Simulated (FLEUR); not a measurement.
# Collinear magnetic orders of Gd2SeO2 with FLEUR

Aim: find out whether Gd2SeO2 carries moments, and which collinear order costs least.

Calculated with FLEUR MaX-R8.1; PBE with U = 6.7 eV, J = 0.7 eV on Gd f; all-electron FLAPW, Dirac cores, scalar-relativistic bands.

### 1. The starting structure

Symmetry: P-3m1, No. 164, trigonal system. The conventional cell has a = 3.873 Å, b = 3.873 Å, c = 6.854 Å, α = 90.00°, β = 90.00°, γ = 120.00°. Nearest to Gd lie 4 O at 2.26 to 2.32 Å and 3 Se at 2.99 Å. Nearest to Se lie 6 Gd at 2.99 Å. O has 4 Gd at 2.26 to 2.32 Å nearest. Farther neighbours and most contacts between anions are not listed.

As a file:

```cif
data_structure
_symmetry_space_group_name_H-M 'P 1'
_symmetry_Int_Tables_number 1
_cell_length_a 3.8730
_cell_length_b 3.8730
_cell_length_c 6.8540
_cell_angle_alpha 90.000
_cell_angle_beta 90.000
_cell_angle_gamma 120.000
_cell_volume 89.04
loop_
_atom_site_label
_atom_site_type_symbol
_atom_site_fract_x
_atom_site_fract_y
_atom_site_fract_z
_atom_site_occupancy
Gd1 Gd 0.33333 0.66667 0.29000 1
Gd2 Gd 0.66667 0.33333 0.71000 1
Se3 Se 0.00000 0.00000 0.00000 1
O4 O 0.33333 0.66667 0.62000 1
O5 O 0.66667 0.33333 0.38000 1
```

### 2. Run 1 (ferro ++)

The parallel start is the test of whether parallel moments hold. The U counters the self-interaction that shrinks the moments of a localised shell.

The file n_mmp_mat seeds the f occupations with whole cubic orbitals by Hund's first rule, so that the U acts from the first pass. inpgen writes inp.xml from crystal.txt; cutoffs, mixing, functional, smearing and local orbitals are then set in the file. The k list default-1 (kpts.xml, not shown) is a Γ-centred 6×6×6 mesh; where the ranks do not divide the number of points, some are split in two of half the weight.

Contents of inp.xml:

```
<?xml version="1.0" encoding="UTF-8" standalone="no"?>
<fleurInput fleurInputVersion="0.39">
   <comment>
      Gd2SeO2
   </comment>
   <calculationSetup>
      <cutoffs Kmax="4.0" Gmax="12.0" GmaxXC="12.0" numbands="0"/>
      <scfLoop itmax="130" minDistance="0.0001" maxIterBroyd="15" imix="Anderson" alpha="0.05" precondParam="0.0" spinf="2.0" sdNocoIR="T"/>
      <coreElectrons ctail="T" frcor="F" kcrel="0" coretail_lmax="0"/>
      <xcFunctional name="pbe" relativisticCorrections="F"/>
      <magnetism jspins="2"/>
      <soc l_soc="F" theta="0.0" phi="0.0" spav="F"/>
      <expertModes spex="0" secvar="F"/>
      <geometryOptimization l_f="F" forcealpha="1.0" forcemix="BFGS" epsdisp="0.00001" epsforce="0.00001"/>
      <ldaU l_linMix="F" mixParam="0.05" spinf="1.0"/>
   </calculationSetup>
   <cell>
      <bzIntegration valenceElectrons="64.0" mode="hist" fermiSmearingEnergy="0.00110248">
         <kPointListSelection listName="default-1"/>
         <xi:include xmlns:xi="http://www.w3.org/2001/XInclude" href="kpts.xml"> </xi:include>
      </bzIntegration>
      <xi:include xmlns:xi="http://www.w3.org/2001/XInclude" href="sym.xml"> </xi:include>
      <bulkLattice scale="1.0">
         <bravaisMatrix>
            <row-1>    7.3189092806135942    -0.0000000000188973     0.0000000000000000</row-1>
            <row-2>   -3.6594546403067971     6.3383613650155484     0.0000000000000000</row-2>
            <row-3>    0.0000000000000000     0.0000000000000000    12.9521828580083991</row-3>
         </bravaisMatrix>
      </bulkLattice>
   </cell>
   <atomSpecies>
      <species name="Gadolinium7.000" element="Gd" atomicNumber="64">
         <mtSphere radius="2.66" gridPoints="879" logIncrement="0.015"/>
         <atomicCutoffs lmax="10" lnonsphr="8"/>
         <electronConfig flipSpins="F">
            <coreConfig>(1s1/2) (2s1/2) (2p1/2) (2p3/2) (3s1/2) (3p1/2) (3p3/2) (4s1/2) (3d3/2) (3d5/2) (4p1/2) (4p3/2) (4d3/2) (4d5/2)</coreConfig>
            <valenceConfig>(5s1/2) (5p1/2) (5p3/2) (6s1/2) (4f5/2) (4f7/2) (5d3/2) (5d5/2)</valenceConfig>
            <stateOccupation state="(4f5/2)" spinUp="2.5" spinDown="0.5"/>
            <stateOccupation state="(4f7/2)" spinUp="4.0" spinDown="0.0"/>
            <stateOccupation state="(5d3/2)" spinUp="0.4" spinDown="0.0"/>
            <stateOccupation state="(5d5/2)" spinUp="0.6" spinDown="0.0"/>
         </electronConfig>
         <energyParameters s="6" p="6" d="5" f="4"/>
         <ldaU l="3" U="6.7" J="0.7" l_amf="F"/>
         <lo type="SCLO" l="0" n="5" eDeriv="0"/>
         <lo type="SCLO" l="1" n="5" eDeriv="0"/>
      </species>
      <species name="Selenium (Se)" element="Se" atomicNumber="34">
         <mtSphere radius="2.8" gridPoints="925" logIncrement="0.014"/>
         <atomicCutoffs lmax="10" lnonsphr="8"/>
         <electronConfig flipSpins="F">
            <coreConfig>(1s1/2) (2s1/2) (2p1/2) (2p3/2) (3s1/2) (3p1/2) (3p3/2)</coreConfig>
            <valenceConfig>(4s1/2) (3d3/2) (3d5/2) (4p1/2) (4p3/2)</valenceConfig>
            <stateOccupation state="(4p1/2)" spinUp="0.666667" spinDown="0.666667"/>
            <stateOccupation state="(4p3/2)" spinUp="1.333333" spinDown="1.333333"/>
         </electronConfig>
         <energyParameters s="4" p="4" d="3" f="4"/>
      </species>
      <species name="Oxygen (O)" element="O" atomicNumber="8">
         <mtSphere radius="1.5" gridPoints="497" logIncrement="0.021"/>
         <atomicCutoffs lmax="6" lnonsphr="4"/>
         <electronConfig flipSpins="F">
            <coreConfig>(1s1/2)</coreConfig>
            <valenceConfig>(2s1/2) (2p1/2) (2p3/2)</valenceConfig>
            <stateOccupation state="(2p1/2)" spinUp="0.666667" spinDown="0.666667"/>
            <stateOccupation state="(2p3/2)" spinUp="1.333333" spinDown="1.333333"/>
         </electronConfig>
         <energyParameters s="2" p="2" d="3" f="4"/>
      </species>
   </atomSpecies>
   <atomGroups>
      <atomGroup species="Gadolinium7.000">
         <relPos label="                   1">1.000/3.000 -1.000/3.000 .2900000000</relPos>
         <relPos label="                   2">-1.000/3.000 1.000/3.000 -.2900000000</relPos>
         <force calculate="T" relaxXYZ="TTT"/>
      </atomGroup>
      <atomGroup species="Selenium (Se)">
         <relPos label="                   3">.0000000000 .0000000000 .0000000000</relPos>
         <force calculate="T" relaxXYZ="TTT"/>
      </atomGroup>
      <atomGroup species="Oxygen (O)">
         <relPos label="                   4">1.000/3.000 -1.000/3.000 -.3800000000</relPos>
         <relPos label="                   5">-1.000/3.000 1.000/3.000 .3800000000</relPos>
         <force calculate="T" relaxXYZ="TTT"/>
      </atomGroup>
   </atomGroups>
   <output dos="F" band="F" slice="F">
      <bandDOS minEnergy="-.5*Htr" maxEnergy="0.5*Htr" sigma="0.015" storeEVData="T"/>
      <plotting iplot="0" polar="F">
         <plot TwoD="T" vec1="  1.0  0.0  0.0" vec2="  0.0  1.0  0.0" vec3="  0.0  0.0  1.0" zero="  0.0  0.0  0.0" file="plot"/>
      </plotting>
      <moessbauerParams electricFieldGradient="F" isomerShift="F" coreHyperfine="F" valenceHyperfine="F"/>
   </output>
</fleurInput>
```

Contents of crystal.txt:

```
Gd2SeO2
&input film=F cartesian=F /
3.87300000002  -0.00000000001  0.00000000000
-1.93650000001  3.35411638888  0.00000000000
0.00000000000  0.00000000000  6.85400000000
1.8897261246
1.0 1.0 1.0

5
64 0.33333333333  0.66666666667  0.29000000000 : 7.000
64 0.66666666667  0.33333333333  0.71000000000 : 7.000
34 0.00000000000  0.00000000000  0.00000000000
8 0.33333333333  0.66666666667  0.62000000000
8 0.66666666667  0.33333333333  0.38000000000

&kpt div1=6 div2=6 div3=6 gamma=T /
```

Started as:

```
$ OMP_NUM_THREADS=1 inpgen -f crystal.txt > inpgen.log  # inp.xml is then edited as shown
$ OMP_NUM_THREADS=1 mpirun -n 4 fleur_MPI > fleur.log
```

The log of the run:

```text
Welcome to FLEUR        (www.flapw.de)
      MaX-Release 8.1          (www.max-centre.eu)

 ========== k-point set info ==========
 Selected k-point list: default-1
 k-point list type: mesh
 0 x 0 x 0
 Number of k points: 36

 ------------Calculation Setup---------------------------
 Number of MPI-tasks      :            4
 Number of PE/node        :            4
 Number of OMP-threads    :            1
 k-points in parallel     :            4
 pe's per k-point         :            1
 No of k-point loops      :            9
 Eigenvalue solver        :       lapack
 Number of basis functions:          695
 Approximate size of matrices (H+S) per k-point:         0.007 GB
 --------------------------------------------------------
 Iteration:     1   Distance:      23.73398953 me/bohr^3
 Iteration:     2   Distance:      22.73607274 me/bohr^3
 Iteration:     3   Distance:      15.86297785 me/bohr^3
 Iteration:     4   Distance:      13.68555655 me/bohr^3
 Iteration:     5   Distance:       2.58109877 me/bohr^3
 Iteration:     6   Distance:       0.99295096 me/bohr^3
 Iteration:     7   Distance:       0.79682296 me/bohr^3
 Iteration:     8   Distance:       0.29764093 me/bohr^3
 Iteration:     9   Distance:       0.27535910 me/bohr^3
 Iteration:    10   Distance:       0.07223808 me/bohr^3
 Iteration:    11   Distance:       0.03056377 me/bohr^3
 Iteration:    12   Distance:       0.03839273 me/bohr^3
 Iteration:    13   Distance:       0.01661846 me/bohr^3
 Iteration:    14   Distance:       0.01224111 me/bohr^3
 Iteration:    15   Distance:       0.00372729 me/bohr^3
 Iteration:    16   Distance:       0.00310880 me/bohr^3
 Iteration:    17   Distance:       0.00214330 me/bohr^3
 Iteration:    18   Distance:       0.00071794 me/bohr^3
 Iteration:    19   Distance:       0.00035004 me/bohr^3
 Iteration:    20   Distance:       0.00016556 me/bohr^3
 Iteration:    21   Distance:       0.00013832 me/bohr^3
 Iteration:    22   Distance:       0.00003784 me/bohr^3

 ********************************************************************
 Run finished successfully
 Stop message:
   all done
 ********************************************************************

--- out.xml (last complete iteration) ---
<iteration numberForCurrentRun="   22" overallNumber="   22">
         [... left out ...]
         <bandgap value="2.2953109221" units="eV"/>
         <sumValenceSingleParticleEnergies value="-20.0231383090" units="Htr"/>
         <FermiEnergy value="0.3213735284" units="Htr"/>
         <valenceDensity>
            <mtCharges spin="1">
               <mtCharge atomType="1" total="11.4164905" s="1.0580002" p="2.9685882" d="0.3791667" f="6.9952533"/>
               <mtCharge atomType="2" total="7.8580864" s="0.8939422" p="1.9441820" d="5.0081543" f="0.0081539"/>
               <mtCharge atomType="3" total="2.4165117" s="0.7469197" p="1.6664697" d="0.0026385" f="0.0004049"/>
            </mtCharges>
            <mtCharges spin="2">
               <mtCharge atomType="1" total="4.4126991" s="1.0503287" p="2.9442949" d="0.3234155" f="0.0789809"/>
               <mtCharge atomType="2" total="7.8912812" s="0.8962242" p="1.9776769" d="5.0074926" f="0.0070719"/>
               <mtCharge atomType="3" total="2.4492373" s="0.7502332" p="1.6964478" d="0.0021962" f="0.0003089"/>
            </mtCharges>
            <spinDependentCharge spin="1" total="39.0000000" interstitial="3.4759092" mtSpheres="35.5240908"/>
            <spinDependentCharge spin="2" total="25.0000000" interstitial="3.3848461" mtSpheres="21.6151539"/>
            <totalCharge value="64.0000000000"/>
         </valenceDensity>
         [... left out ...]
         <allElectronCharges>
            <spinDependentCharge spin="1" total="96.0000000" interstitial="3.4759340" mtSpheres="92.5240660"/>
            <spinDependentCharge spin="2" total="82.0000000" interstitial="3.3848764" mtSpheres="78.6151236"/>
            <totalCharge value="177.9999999763"/>
         </allElectronCharges>
         <magneticMomentsInMTSpheres units="muBohr">
            <globalMagMoment atomType="1" vec="0.00000   0.00000   7.00379"/>
            <localMagMoment atomType="1" vec="0.00000   0.00000   7.00379"/>
            <globalMagMoment atomType="2" vec="0.00000   0.00000  -0.03319"/>
            <localMagMoment atomType="2" vec="0.00000   0.00000  -0.03319"/>
            <globalMagMoment atomType="3" vec="0.00000   0.00000  -0.03273"/>
            <localMagMoment atomType="3" vec="0.00000   0.00000  -0.03273"/>
         </magneticMomentsInMTSpheres>
         <moessbauerParams unitsHFF="kG" unitsIS="e/bohr^3" unitsEFG="Htr/bohr^2">
         </moessbauerParams>
         <totalEnergy value="   -25142.2291771582" units="Htr">
            <sumOfEigenvalues value="   -15354.1961122967">
               <coreElectrons value="-15334.1729739877"/>
               <valenceElectrons value="-20.0231383090"/>
            </sumOfEigenvalues>
            <densityCoulombPotentialIntegral value="-41804.6731322572"/>
            <densityEffectivePotentialIntegral value="-42596.2069099858"/>
            <chargeDenXCDenIntegral value="-606.2059120617"/>
            <FockExchangeEnergyValence value="0.0000000000"/>
            <FockExchangeEnergyCore value="0.0000000000"/>
            <atomTypeDependentContributions atomType="1">
               <electronNucleiInteractionDifferentMTs value="27681.0986005200"/>
               <MadelungTerm value="-69.3732372081"/>
            </atomTypeDependentContributions>
            <atomTypeDependentContributions atomType="2">
               <electronNucleiInteractionDifferentMTs value="2935.4096367377"/>
               <MadelungTerm value="-8.2115436984"/>
            </atomTypeDependentContributions>
            <atomTypeDependentContributions atomType="3">
               <electronNucleiInteractionDifferentMTs value="174.7767327981"/>
               <MadelungTerm value="-8.3693707060"/>
            </atomTypeDependentContributions>
            <dftUCorrection value="-1.5416250114"/>
            <tkbTimesEntropy value="0.0000000000"/>
            <freeEnergy value="-25142.2291771582"/>
            <extrapolationTo0K value="-25142.2291771582"/>
         </totalEnergy>
         <ldaUDensityMatrix>
            <densityMatrixFor spin="1" atomType="1" uIndex="1" l="3" U="6.70000000" J="0.70000000">
               (+0.99925,+0.00000) (+0.00000,+0.00000) (+0.00000,+0.00000) (+0.00000,+0.00276) (+0.00000,+0.00000) (+0.00000,+0.00000) (+0.00163,+0.00000)
               (+0.00000,+0.00000) (+0.99800,+0.00000) (+0.00000,+0.00000) (+0.00000,+0.00000) (+0.00000,+0.00028) (+0.00000,+0.00000) (+0.00000,+0.00000)
               (+0.00000,+0.00000) (+0.00000,+0.00000) (+0.99873,+0.00000) (+0.00000,+0.00000) (+0.00000,+0.00000) (+0.00000,-0.00028) (+0.00000,+0.00000)
               (+0.00000,-0.00276) (+0.00000,+0.00000) (+0.00000,+0.00000) (+1.00331,+0.00000) (+0.00000,+0.00000) (+0.00000,+0.00000) (+0.00000,-0.00276)
               (+0.00000,+0.00000) (+0.00000,-0.00028) (+0.00000,+0.00000) (+0.00000,+0.00000) (+0.99873,+0.00000) (+0.00000,+0.00000) (+0.00000,+0.00000)
               (+0.00000,+0.00000) (+0.00000,+0.00000) (+0.00000,+0.00028) (+0.00000,+0.00000) (+0.00000,+0.00000) (+0.99800,+0.00000) (+0.00000,+0.00000)
               (+0.00163,+0.00000) (+0.00000,+0.00000) (+0.00000,+0.00000) (+0.00000,+0.00276) (+0.00000,+0.00000) (+0.00000,+0.00000) (+0.99925,+0.00000)
            </densityMatrixFor>
            <densityMatrixFor spin="2" atomType="1" uIndex="1" l="3" U="6.70000000" J="0.70000000">
               (+0.01122,+0.00000) (+0.00000,+0.00000) (+0.00000,+0.00000) (+0.00000,+0.00509) (+0.00000,+0.00000) (+0.00000,+0.00000) (+0.00383,+0.00000)
               (+0.00000,+0.00000) (+0.00899,+0.00000) (+0.00000,+0.00000) (+0.00000,+0.00000) (+0.00000,+0.00067) (+0.00000,+0.00000) (+0.00000,+0.00000)
               (+0.00000,+0.00000) (+0.00000,+0.00000) (+0.00999,+0.00000) (+0.00000,+0.00000) (+0.00000,+0.00000) (+0.00000,-0.00067) (+0.00000,+0.00000)
               (+0.00000,-0.00509) (+0.00000,+0.00000) (+0.00000,+0.00000) (+0.01858,+0.00000) (+0.00000,+0.00000) (+0.00000,+0.00000) (+0.00000,-0.00509)
               (+0.00000,+0.00000) (+0.00000,-0.00067) (+0.00000,+0.00000) (+0.00000,+0.00000) (+0.00999,+0.00000) (+0.00000,+0.00000) (+0.00000,+0.00000)
               (+0.00000,+0.00000) (+0.00000,+0.00000) (+0.00000,+0.00067) (+0.00000,+0.00000) (+0.00000,+0.00000) (+0.00899,+0.00000) (+0.00000,+0.00000)
               (+0.00383,+0.00000) (+0.00000,+0.00000) (+0.00000,+0.00000) (+0.00000,+0.00509) (+0.00000,+0.00000) (+0.00000,+0.00000) (+0.01122,+0.00000)
            </densityMatrixFor>
         </ldaUDensityMatrix>
         <ldaUDensityMatrixConvergence>
            <distance spin="1" distance="0.000000"/>
            <distance spin="2" distance="0.000000"/>
         </ldaUDensityMatrixConvergence>
         <densityConvergence units="me/bohr^3">
            <chargeDensity spin="1" distance="0.0000290881"/>
            <chargeDensity spin="2" distance="0.0000206088"/>
            <overallChargeDensity distance="0.0000333189"/>
            <spinDensity distance="0.0000378357"/>
         </densityConvergence>
      </iteration>
```

Run time: 41 s. Hardware: 4 MPI ranks of AMD EPYC 9R45, shared host; peak memory 0.41 GiB; 2.7 min of CPU time.

Spin moment in the muffin-tin sphere by atom:

```tsv
atom	spin moment in the muffin-tin sphere (μB)
Gd1	7.00
Gd2	7.00
Se3	-0.03
O4	-0.03
O5	-0.03
```

This step gave:

* free energy: -684154.9092 eV
* program's band gap on this mesh (in a metal only a level spacing): 2.295 eV
* magnetization: 14 μB
* final state: ferromagnetic

After 22 cycles the largest moment stands at 7.00 μB.

[end of part 1 of 3]

[Logs and program files are shortened in this print: banners, set-up blocks, solver, clock and traceback lines can be left out without a mark of their own.]

[Logs are printed without paths, hosts, clocks, repeated set-up lines and the standing remarks that a program may print on its own settings, such as how far it seeks lower states.]

[Hosts, paths, dates, database ids (printed as entryN), source tags and the programs' standing remarks are cut or masked in the printed files.]

[Where a cell is said to come from a database of computed structures, the database is the Materials Project.]
